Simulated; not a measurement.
# LiH2N (P-42_1m): what size, symmetry and threads cost in G0W0, part 3 of 3

Aim: time one G0W0 calculation on LiH2N (P-42_1m) in larger cells, without symmetry and on fewer threads.

G0W0 on LDA, plane waves, PAW. Known limits of the many-body steps: not at the basis limit; coarse k mesh.

So far. Step 11 (128 atoms (4×2×2 cells), 1×2×1 mesh): The gap on the mesh goes from 3.29 eV to 5.36 eV, a correction of +2.07 eV. Between the two edge states, bare exchange in place of the xc potential would open the gap by 9.08 eV, and correlation takes back 7.01 eV.

## 12. 256 atoms (4×4×2 cells), 1×1×1 mesh

Input file input.yaml:

```yaml
crystal:
  lattice:
    - [14.19851856, 0.0, 0.0]
    - [0.0, 14.19851856, 0.0]
    - [0.0, 0.0, 9.4954355]
  atoms:
    - { symbol: Li, position: [0.125, 0.125, 0.0] }
    - { symbol: Li, position: [0.0, 0.0, 0.0] }
    - { symbol: H, position: [0.039330346, 0.164330346, 0.3185599179] }
    - { symbol: H, position: [0.085669654, 0.039330346, 0.1814400821] }
    - { symbol: H, position: [0.210669654, 0.085669654, 0.3185599179] }
    - { symbol: H, position: [0.164330346, 0.210669654, 0.1814400821] }
    - { symbol: "N", position: [0.0, 0.125, 0.389254984] }
    - { symbol: "N", position: [0.125, 0.0, 0.110745016] }
    - { symbol: Li, position: [0.125, 0.125, 0.5] }
    - { symbol: Li, position: [0.0, 0.0, 0.5] }
    - { symbol: H, position: [0.039330346, 0.164330346, 0.8185599179] }
    - { symbol: H, position: [0.085669654, 0.039330346, 0.6814400821] }
    - { symbol: H, position: [0.210669654, 0.085669654, 0.8185599179] }
    - { symbol: H, position: [0.164330346, 0.210669654, 0.6814400821] }
    - { symbol: "N", position: [0.0, 0.125, 0.889254984] }
    - { symbol: "N", position: [0.125, 0.0, 0.610745016] }
    - { symbol: Li, position: [0.125, 0.375, 0.0] }
    - { symbol: Li, position: [0.0, 0.25, 0.0] }
    - { symbol: H, position: [0.039330346, 0.414330346, 0.3185599179] }
    - { symbol: H, position: [0.085669654, 0.289330346, 0.1814400821] }
    - { symbol: H, position: [0.210669654, 0.335669654, 0.3185599179] }
    - { symbol: H, position: [0.164330346, 0.460669654, 0.1814400821] }
    - { symbol: "N", position: [0.0, 0.375, 0.389254984] }
    - { symbol: "N", position: [0.125, 0.25, 0.110745016] }
    - { symbol: Li, position: [0.125, 0.375, 0.5] }
    - { symbol: Li, position: [0.0, 0.25, 0.5] }
    - { symbol: H, position: [0.039330346, 0.414330346, 0.8185599179] }
    - { symbol: H, position: [0.085669654, 0.289330346, 0.6814400821] }
    - { symbol: H, position: [0.210669654, 0.335669654, 0.8185599179] }
    - { symbol: H, position: [0.164330346, 0.460669654, 0.6814400821] }
    - { symbol: "N", position: [0.0, 0.375, 0.889254984] }
    - { symbol: "N", position: [0.125, 0.25, 0.610745016] }
    - { symbol: Li, position: [0.125, 0.625, 0.0] }
    - { symbol: Li, position: [0.0, 0.5, 0.0] }
    - { symbol: H, position: [0.039330346, 0.664330346, 0.3185599179] }
    - { symbol: H, position: [0.085669654, 0.539330346, 0.1814400821] }
    - { symbol: H, position: [0.210669654, 0.585669654, 0.3185599179] }
    - { symbol: H, position: [0.164330346, 0.710669654, 0.1814400821] }
    - { symbol: "N", position: [0.0, 0.625, 0.389254984] }
    - { symbol: "N", position: [0.125, 0.5, 0.110745016] }
    - { symbol: Li, position: [0.125, 0.625, 0.5] }
    - { symbol: Li, position: [0.0, 0.5, 0.5] }
    - { symbol: H, position: [0.039330346, 0.664330346, 0.8185599179] }
    - { symbol: H, position: [0.085669654, 0.539330346, 0.6814400821] }
    - { symbol: H, position: [0.210669654, 0.585669654, 0.8185599179] }
    - { symbol: H, position: [0.164330346, 0.710669654, 0.6814400821] }
    - { symbol: "N", position: [0.0, 0.625, 0.889254984] }
    - { symbol: "N", position: [0.125, 0.5, 0.610745016] }
    - { symbol: Li, position: [0.125, 0.875, 0.0] }
    - { symbol: Li, position: [0.0, 0.75, 0.0] }
    - { symbol: H, position: [0.039330346, 0.914330346, 0.3185599179] }
    - { symbol: H, position: [0.085669654, 0.789330346, 0.1814400821] }
    - { symbol: H, position: [0.210669654, 0.835669654, 0.3185599179] }
    - { symbol: H, position: [0.164330346, 0.960669654, 0.1814400821] }
    - { symbol: "N", position: [0.0, 0.875, 0.389254984] }
    - { symbol: "N", position: [0.125, 0.75, 0.110745016] }
    - { symbol: Li, position: [0.125, 0.875, 0.5] }
    - { symbol: Li, position: [0.0, 0.75, 0.5] }
    - { symbol: H, position: [0.039330346, 0.914330346, 0.8185599179] }
    - { symbol: H, position: [0.085669654, 0.789330346, 0.6814400821] }
    - { symbol: H, position: [0.210669654, 0.835669654, 0.8185599179] }
    - { symbol: H, position: [0.164330346, 0.960669654, 0.6814400821] }
    - { symbol: "N", position: [0.0, 0.875, 0.889254984] }
    - { symbol: "N", position: [0.125, 0.75, 0.610745016] }
    - { symbol: Li, position: [0.375, 0.125, 0.0] }
    - { symbol: Li, position: [0.25, 0.0, 0.0] }
    - { symbol: H, position: [0.289330346, 0.164330346, 0.3185599179] }
    - { symbol: H, position: [0.335669654, 0.039330346, 0.1814400821] }
    - { symbol: H, position: [0.460669654, 0.085669654, 0.3185599179] }
    - { symbol: H, position: [0.414330346, 0.210669654, 0.1814400821] }
    - { symbol: "N", position: [0.25, 0.125, 0.389254984] }
    - { symbol: "N", position: [0.375, 0.0, 0.110745016] }
    - { symbol: Li, position: [0.375, 0.125, 0.5] }
    - { symbol: Li, position: [0.25, 0.0, 0.5] }
    - { symbol: H, position: [0.289330346, 0.164330346, 0.8185599179] }
    - { symbol: H, position: [0.335669654, 0.039330346, 0.6814400821] }
    - { symbol: H, position: [0.460669654, 0.085669654, 0.8185599179] }
    - { symbol: H, position: [0.414330346, 0.210669654, 0.6814400821] }
    - { symbol: "N", position: [0.25, 0.125, 0.889254984] }
    - { symbol: "N", position: [0.375, 0.0, 0.610745016] }
    - { symbol: Li, position: [0.375, 0.375, 0.0] }
    - { symbol: Li, position: [0.25, 0.25, 0.0] }
    - { symbol: H, position: [0.289330346, 0.414330346, 0.3185599179] }
    - { symbol: H, position: [0.335669654, 0.289330346, 0.1814400821] }
    - { symbol: H, position: [0.460669654, 0.335669654, 0.3185599179] }
    - { symbol: H, position: [0.414330346, 0.460669654, 0.1814400821] }
    - { symbol: "N", position: [0.25, 0.375, 0.389254984] }
    - { symbol: "N", position: [0.375, 0.25, 0.110745016] }
    - { symbol: Li, position: [0.375, 0.375, 0.5] }
    - { symbol: Li, position: [0.25, 0.25, 0.5] }
    - { symbol: H, position: [0.289330346, 0.414330346, 0.8185599179] }
    - { symbol: H, position: [0.335669654, 0.289330346, 0.6814400821] }
    - { symbol: H, position: [0.460669654, 0.335669654, 0.8185599179] }
    - { symbol: H, position: [0.414330346, 0.460669654, 0.6814400821] }
    - { symbol: "N", position: [0.25, 0.375, 0.889254984] }
    - { symbol: "N", position: [0.375, 0.25, 0.610745016] }
    - { symbol: Li, position: [0.375, 0.625, 0.0] }
    - { symbol: Li, position: [0.25, 0.5, 0.0] }
    - { symbol: H, position: [0.289330346, 0.664330346, 0.3185599179] }
    - { symbol: H, position: [0.335669654, 0.539330346, 0.1814400821] }
    - { symbol: H, position: [0.460669654, 0.585669654, 0.3185599179] }
    - { symbol: H, position: [0.414330346, 0.710669654, 0.1814400821] }
    - { symbol: "N", position: [0.25, 0.625, 0.389254984] }
    - { symbol: "N", position: [0.375, 0.5, 0.110745016] }
    - { symbol: Li, position: [0.375, 0.625, 0.5] }
    - { symbol: Li, position: [0.25, 0.5, 0.5] }
    - { symbol: H, position: [0.289330346, 0.664330346, 0.8185599179] }
    - { symbol: H, position: [0.335669654, 0.539330346, 0.6814400821] }
    - { symbol: H, position: [0.460669654, 0.585669654, 0.8185599179] }
    - { symbol: H, position: [0.414330346, 0.710669654, 0.6814400821] }
    - { symbol: "N", position: [0.25, 0.625, 0.889254984] }
    - { symbol: "N", position: [0.375, 0.5, 0.610745016] }
    - { symbol: Li, position: [0.375, 0.875, 0.0] }
    - { symbol: Li, position: [0.25, 0.75, 0.0] }
    - { symbol: H, position: [0.289330346, 0.914330346, 0.3185599179] }
    - { symbol: H, position: [0.335669654, 0.789330346, 0.1814400821] }
    - { symbol: H, position: [0.460669654, 0.835669654, 0.3185599179] }
    - { symbol: H, position: [0.414330346, 0.960669654, 0.1814400821] }
    - { symbol: "N", position: [0.25, 0.875, 0.389254984] }
    - { symbol: "N", position: [0.375, 0.75, 0.110745016] }
    - { symbol: Li, position: [0.375, 0.875, 0.5] }
    - { symbol: Li, position: [0.25, 0.75, 0.5] }
    - { symbol: H, position: [0.289330346, 0.914330346, 0.8185599179] }
    - { symbol: H, position: [0.335669654, 0.789330346, 0.6814400821] }
    - { symbol: H, position: [0.460669654, 0.835669654, 0.8185599179] }
    - { symbol: H, position: [0.414330346, 0.960669654, 0.6814400821] }
    - { symbol: "N", position: [0.25, 0.875, 0.889254984] }
    - { symbol: "N", position: [0.375, 0.75, 0.610745016] }
    - { symbol: Li, position: [0.625, 0.125, 0.0] }
    - { symbol: Li, position: [0.5, 0.0, 0.0] }
    - { symbol: H, position: [0.539330346, 0.164330346, 0.3185599179] }
    - { symbol: H, position: [0.585669654, 0.039330346, 0.1814400821] }
    - { symbol: H, position: [0.710669654, 0.085669654, 0.3185599179] }
    - { symbol: H, position: [0.664330346, 0.210669654, 0.1814400821] }
    - { symbol: "N", position: [0.5, 0.125, 0.389254984] }
    - { symbol: "N", position: [0.625, 0.0, 0.110745016] }
    - { symbol: Li, position: [0.625, 0.125, 0.5] }
    - { symbol: Li, position: [0.5, 0.0, 0.5] }
    - { symbol: H, position: [0.539330346, 0.164330346, 0.8185599179] }
    - { symbol: H, position: [0.585669654, 0.039330346, 0.6814400821] }
    - { symbol: H, position: [0.710669654, 0.085669654, 0.8185599179] }
    - { symbol: H, position: [0.664330346, 0.210669654, 0.6814400821] }
    - { symbol: "N", position: [0.5, 0.125, 0.889254984] }
    - { symbol: "N", position: [0.625, 0.0, 0.610745016] }
    - { symbol: Li, position: [0.625, 0.375, 0.0] }
    - { symbol: Li, position: [0.5, 0.25, 0.0] }
    - { symbol: H, position: [0.539330346, 0.414330346, 0.3185599179] }
    - { symbol: H, position: [0.585669654, 0.289330346, 0.1814400821] }
    - { symbol: H, position: [0.710669654, 0.335669654, 0.3185599179] }
    - { symbol: H, position: [0.664330346, 0.460669654, 0.1814400821] }
    - { symbol: "N", position: [0.5, 0.375, 0.389254984] }
    - { symbol: "N", position: [0.625, 0.25, 0.110745016] }
    - { symbol: Li, position: [0.625, 0.375, 0.5] }
    - { symbol: Li, position: [0.5, 0.25, 0.5] }
    - { symbol: H, position: [0.539330346, 0.414330346, 0.8185599179] }
    - { symbol: H, position: [0.585669654, 0.289330346, 0.6814400821] }
    - { symbol: H, position: [0.710669654, 0.335669654, 0.8185599179] }
    - { symbol: H, position: [0.664330346, 0.460669654, 0.6814400821] }
    - { symbol: "N", position: [0.5, 0.375, 0.889254984] }
    - { symbol: "N", position: [0.625, 0.25, 0.610745016] }
    - { symbol: Li, position: [0.625, 0.625, 0.0] }
    - { symbol: Li, position: [0.5, 0.5, 0.0] }
    - { symbol: H, position: [0.539330346, 0.664330346, 0.3185599179] }
    - { symbol: H, position: [0.585669654, 0.539330346, 0.1814400821] }
    - { symbol: H, position: [0.710669654, 0.585669654, 0.3185599179] }
    - { symbol: H, position: [0.664330346, 0.710669654, 0.1814400821] }
    - { symbol: "N", position: [0.5, 0.625, 0.389254984] }
    - { symbol: "N", position: [0.625, 0.5, 0.110745016] }
    - { symbol: Li, position: [0.625, 0.625, 0.5] }
    - { symbol: Li, position: [0.5, 0.5, 0.5] }
    - { symbol: H, position: [0.539330346, 0.664330346, 0.8185599179] }
    - { symbol: H, position: [0.585669654, 0.539330346, 0.6814400821] }
    - { symbol: H, position: [0.710669654, 0.585669654, 0.8185599179] }
    - { symbol: H, position: [0.664330346, 0.710669654, 0.6814400821] }
    - { symbol: "N", position: [0.5, 0.625, 0.889254984] }
    - { symbol: "N", position: [0.625, 0.5, 0.610745016] }
    - { symbol: Li, position: [0.625, 0.875, 0.0] }
    - { symbol: Li, position: [0.5, 0.75, 0.0] }
    - { symbol: H, position: [0.539330346, 0.914330346, 0.3185599179] }
    - { symbol: H, position: [0.585669654, 0.789330346, 0.1814400821] }
    - { symbol: H, position: [0.710669654, 0.835669654, 0.3185599179] }
    - { symbol: H, position: [0.664330346, 0.960669654, 0.1814400821] }
    - { symbol: "N", position: [0.5, 0.875, 0.389254984] }
    - { symbol: "N", position: [0.625, 0.75, 0.110745016] }
    - { symbol: Li, position: [0.625, 0.875, 0.5] }
    - { symbol: Li, position: [0.5, 0.75, 0.5] }
    - { symbol: H, position: [0.539330346, 0.914330346, 0.8185599179] }
    - { symbol: H, position: [0.585669654, 0.789330346, 0.6814400821] }
    - { symbol: H, position: [0.710669654, 0.835669654, 0.8185599179] }
    - { symbol: H, position: [0.664330346, 0.960669654, 0.6814400821] }
    - { symbol: "N", position: [0.5, 0.875, 0.889254984] }
    - { symbol: "N", position: [0.625, 0.75, 0.610745016] }
    - { symbol: Li, position: [0.875, 0.125, 0.0] }
    - { symbol: Li, position: [0.75, 0.0, 0.0] }
    - { symbol: H, position: [0.789330346, 0.164330346, 0.3185599179] }
    - { symbol: H, position: [0.835669654, 0.039330346, 0.1814400821] }
    - { symbol: H, position: [0.960669654, 0.085669654, 0.3185599179] }
    - { symbol: H, position: [0.914330346, 0.210669654, 0.1814400821] }
    - { symbol: "N", position: [0.75, 0.125, 0.389254984] }
    - { symbol: "N", position: [0.875, 0.0, 0.110745016] }
    - { symbol: Li, position: [0.875, 0.125, 0.5] }
    - { symbol: Li, position: [0.75, 0.0, 0.5] }
    - { symbol: H, position: [0.789330346, 0.164330346, 0.8185599179] }
    - { symbol: H, position: [0.835669654, 0.039330346, 0.6814400821] }
    - { symbol: H, position: [0.960669654, 0.085669654, 0.8185599179] }
    - { symbol: H, position: [0.914330346, 0.210669654, 0.6814400821] }
    - { symbol: "N", position: [0.75, 0.125, 0.889254984] }
    - { symbol: "N", position: [0.875, 0.0, 0.610745016] }
    - { symbol: Li, position: [0.875, 0.375, 0.0] }
    - { symbol: Li, position: [0.75, 0.25, 0.0] }
    - { symbol: H, position: [0.789330346, 0.414330346, 0.3185599179] }
    - { symbol: H, position: [0.835669654, 0.289330346, 0.1814400821] }
    - { symbol: H, position: [0.960669654, 0.335669654, 0.3185599179] }
    - { symbol: H, position: [0.914330346, 0.460669654, 0.1814400821] }
    - { symbol: "N", position: [0.75, 0.375, 0.389254984] }
    - { symbol: "N", position: [0.875, 0.25, 0.110745016] }
    - { symbol: Li, position: [0.875, 0.375, 0.5] }
    - { symbol: Li, position: [0.75, 0.25, 0.5] }
    - { symbol: H, position: [0.789330346, 0.414330346, 0.8185599179] }
    - { symbol: H, position: [0.835669654, 0.289330346, 0.6814400821] }
    - { symbol: H, position: [0.960669654, 0.335669654, 0.8185599179] }
    - { symbol: H, position: [0.914330346, 0.460669654, 0.6814400821] }
    - { symbol: "N", position: [0.75, 0.375, 0.889254984] }
    - { symbol: "N", position: [0.875, 0.25, 0.610745016] }
    - { symbol: Li, position: [0.875, 0.625, 0.0] }
    - { symbol: Li, position: [0.75, 0.5, 0.0] }
    - { symbol: H, position: [0.789330346, 0.664330346, 0.3185599179] }
    - { symbol: H, position: [0.835669654, 0.539330346, 0.1814400821] }
    - { symbol: H, position: [0.960669654, 0.585669654, 0.3185599179] }
    - { symbol: H, position: [0.914330346, 0.710669654, 0.1814400821] }
    - { symbol: "N", position: [0.75, 0.625, 0.389254984] }
    - { symbol: "N", position: [0.875, 0.5, 0.110745016] }
    - { symbol: Li, position: [0.875, 0.625, 0.5] }
    - { symbol: Li, position: [0.75, 0.5, 0.5] }
    - { symbol: H, position: [0.789330346, 0.664330346, 0.8185599179] }
    - { symbol: H, position: [0.835669654, 0.539330346, 0.6814400821] }
    - { symbol: H, position: [0.960669654, 0.585669654, 0.8185599179] }
    - { symbol: H, position: [0.914330346, 0.710669654, 0.6814400821] }
    - { symbol: "N", position: [0.75, 0.625, 0.889254984] }
    - { symbol: "N", position: [0.875, 0.5, 0.610745016] }
    - { symbol: Li, position: [0.875, 0.875, 0.0] }
    - { symbol: Li, position: [0.75, 0.75, 0.0] }
    - { symbol: H, position: [0.789330346, 0.914330346, 0.3185599179] }
    - { symbol: H, position: [0.835669654, 0.789330346, 0.1814400821] }
    - { symbol: H, position: [0.960669654, 0.835669654, 0.3185599179] }
    - { symbol: H, position: [0.914330346, 0.960669654, 0.1814400821] }
    - { symbol: "N", position: [0.75, 0.875, 0.389254984] }
    - { symbol: "N", position: [0.875, 0.75, 0.110745016] }
    - { symbol: Li, position: [0.875, 0.875, 0.5] }
    - { symbol: Li, position: [0.75, 0.75, 0.5] }
    - { symbol: H, position: [0.789330346, 0.914330346, 0.8185599179] }
    - { symbol: H, position: [0.835669654, 0.789330346, 0.6814400821] }
    - { symbol: H, position: [0.960669654, 0.835669654, 0.8185599179] }
    - { symbol: H, position: [0.914330346, 0.960669654, 0.6814400821] }
    - { symbol: "N", position: [0.75, 0.875, 0.889254984] }
    - { symbol: "N", position: [0.875, 0.75, 0.610745016] }
kpoints:
  mp_grid: { grid: [1, 1, 1] }
hamiltonian:
  xc: lda
scf:
  occupations: { method: fixed }
gw:
  n_empty_bands: 2016
  ecut_chi: 60.0
  qp_bands: [v1, c1]
  qp_kpoints: band_edges
  screening: { model: contour_deformation }
```

Run with:

```bash
$ dft run input.yaml --threads 16 --pin off --max-ram 36864MiB --backend cpu --events-out ev --progress --plain --runs-dir out
```

Numbers of over 12 decimals in the logs are rounded to 6 here.

Log:

```text
[...]
Crystal: 256 atoms, lattice volume = 1914.260 Å³
Basis set: ecut = 420 eV, 37387 PW (Γ)
Bands: 576, of which v1, the nominal top of the filled ones, is band 320 counted from 1 (319 counted from 0)
Symmetry: 256 space group operations
[...]
k-points: 1
[...]
--- Band table (eV) ---
  k-point 0: bands = [... 316 lower, 0.8831, 0.8831, 1.0484, 1.0484, 4.3417, 5.3481, 5.4957, 5.4957, ... 252 higher]
[...]
gw.qp_kpoints: band_edges: 1 of 1 stored k-point solved, in 1 pass; an edge of the gap read off the rows below is read off those points alone
[...]
0   320      1.0484   -20.9299     3.5133   -16.5966  0.7756     0.2178     0.2284  root
     0   321      4.3417    -6.4256    -3.4971   -11.1714  0.8298     5.6083     5.5904  root
[key lines of the parts left out:]
SCF converged after 7 iterations
Free energy (F): -38970.710056 eV
Fermi energy:    1.048441 eV
```

Wall time 5.2 min (16 threads of Arm Neoverse V2, shared host); peak memory 19 GiB.

Numbers from this step:

```yaml
bands_summed: 2336
rpa_eps_infinity_on_this_mesh_eigenvalues: 2.792, 2.972, 2.972
plane_waves_in_the_screening_matrix: 1955
g0w0_gap_on_the_mesh: 5.362 eV
k_of_the_valence_top: 0, 0, 0
k_of_the_conduction_bottom: 0, 0, 0
starting_gap_on_the_mesh: 3.293 eV
least_direct_g0w0_gap_on_the_computed_points: 5.362 eV
```

The gap on the mesh goes from 3.29 eV to 5.36 eV, a correction of +2.07 eV. Between the two edge states, bare exchange in place of the xc potential would open the gap by 9.08 eV, and correlation takes back 7.01 eV.

## 13. The runs together

A supercell on the folded mesh samples the same points as the primitive cell, so the gap should stay. Times are wall times on shared hardware, named with each run.

```csv
run,mesh,irreducible k,bands,screening plane waves,threads,gap (eV),time,CPU time,host memory (GiB)
8 atoms (1×1×1 cells),4×4×2,12,73,65,16,5.360,1.4 s,13 s,0.56
no symmetry,4×4×2,20,73,65,16,5.360,2.6 s,27 s,0.68
1 thread,4×4×2,12,73,65,1,5.360,8.5 s,8.5 s,0.28
2 threads,4×4×2,12,73,65,2,5.360,5 s,9.1 s,0.30
4 threads,4×4×2,12,73,65,4,5.360,2.6 s,9.1 s,0.35
8 threads,4×4×2,12,73,65,8,5.360,1.7 s,10 s,0.45
16 atoms (2×1×1 cells),2×4×2,12,146,129,16,5.361,4.8 s,59 s,1.6
32 atoms (2×2×1 cells),2×2×2,6,292,257,16,5.360,9.1 s,1.9 min,2.2
64 atoms (2×2×2 cells),2×2×1,3,584,511,16,5.361,25 s,5.1 min,3.9
128 atoms (4×2×2 cells),1×2×1,2,1168,991,16,5.362,1.9 min,23 min,11
256 atoms (4×4×2 cells),1×1×1,1,2336,1955,16,5.362,5.2 min,80 min,19
```

## 14. Summary of results

| Property | Result |
| --- | --- |
| 8 atoms (1×1×1 cells) | 1.4 s, gap 5.36 eV |
| no symmetry | 2.6 s, gap 5.36 eV |
| 1 thread | 8.5 s, gap 5.36 eV |
| 2 threads | 5 s, gap 5.36 eV |
| 4 threads | 2.6 s, gap 5.36 eV |
| 8 threads | 1.7 s, gap 5.36 eV |
| 16 atoms (2×1×1 cells) | 4.8 s, gap 5.36 eV |
| 32 atoms (2×2×1 cells) | 9.1 s, gap 5.36 eV |
| 64 atoms (2×2×2 cells) | 25 s, gap 5.36 eV |
| 128 atoms (4×2×2 cells) | 1.9 min, gap 5.36 eV |
| 256 atoms (4×4×2 cells) | 5.2 min, gap 5.36 eV |

**Reading.** From 8 to 256 atoms the gap stays within 0.002 eV, while the time grows 227-fold. Over the last step it grows as about the power 1.4 of the size; fewer k points offset part of the fourth-power cost of the screening. Without symmetry the mesh holds 20 points in place of 12, the time changes by less than twofold and the gap changes by −0.0003 eV. Going from 1 to 16 threads speeds the run 6.2-fold, an efficiency of about 39 %. The host was shared, so single times are good to a factor of about two.

[Paths, hosts, dates, memory and timing lines, banners, echoed tables and standing remarks are left out of the program output.]

[Logs are printed without paths, hosts, clocks, repeated set-up lines and the standing remarks that a program may print on its own settings, such as how far it seeks lower states.]

[Runs of the session that timed out or met a known fault of the program may be left out.]

[Cells called generated may have been cut or substituted from an entry of the Crystallography Open Database or the Materials Project.]

[Hosts, paths, dates, database ids (printed as entryN), source tags and the programs' standing remarks are cut or masked in the printed files.]
